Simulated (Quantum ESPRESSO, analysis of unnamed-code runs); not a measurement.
Entries from a set of simulations; values are calculated unless marked as measured.

## Sr2SnO4 (Cmce):H_i (+1), modes by finite differences (Quantum ESPRESSO)

The cell holds 57 atoms: 16 Sr, 8 Sn, 32 O and 1 H. Cell: a = 13.691 Å, b = 8.157 Å, c = 13.635 Å, α = 73.0°, β = 34.7°, γ = 72.3°. It derives from Sr2SnO4. Nearest the centre at fractional (0.115, 0.513, 0.859): O42 at 0.97 Å, Sn17 at 1.14 Å, H57 at 1.71 Å, O28 at 2.17 Å, O52 at 2.27 Å, O45 at 2.32 Å, O29 at 2.52 Å, Sr6 at 2.88 Å. The cell carries charge +1.

| Quantity | Value |
| --- | --- |
| method | Quantum ESPRESSO plane-wave DFT, PBEsol, GBRV 1.5 PBEsol potentials; relaxation of all atoms of a defect supercell at fixed charge in a uniform background (and 2 further levels or steps) |
| program | Quantum ESPRESSO 7.5 and analysis of the unnamed code runs 0.2.0 |
| settings of one run | cutoff 612.256 eV, 240 bands, valence Sn: 14.0, O: 6.0, H: 1.0, Sr: 10.0 e, potential kinds Sn: us, O: us, H: us, Sr: us |
| cost | 25 runs, 1.7 h in all on 4 MPI ranks of Arm Neoverse V1, shared host (the runs of this entry) |
| notes | The cell carries charge +1 in a uniform background. The program’s warnings: negative rho. Limits: harmonic modes at zero temperature, one cell at the zone centre, and PBEsol’s own bond lengths, which move frequencies by a few per cent; hydrogen in a bridge or a short hydrogen bond is strongly anharmonic, and modes on the outer displaced atoms depend on the cut. |
| atoms displaced | 4 |
| highest modes | 3456, 954, 787, 541 cm⁻¹ |
| highest mode lies on | H57, share 0.94 |

The highest mode lies at 3456 cm⁻¹, with a share of 0.94 on H57. In the relaxed cell the nearest neighbours of H57 are O28 at 1.00 Å, O42 at 1.92 Å and Sn17 at 2.30 Å.

[Hosts, paths, dates, database ids (printed as entryN), source tags and the programs' standing remarks are cut or masked in the printed files.]
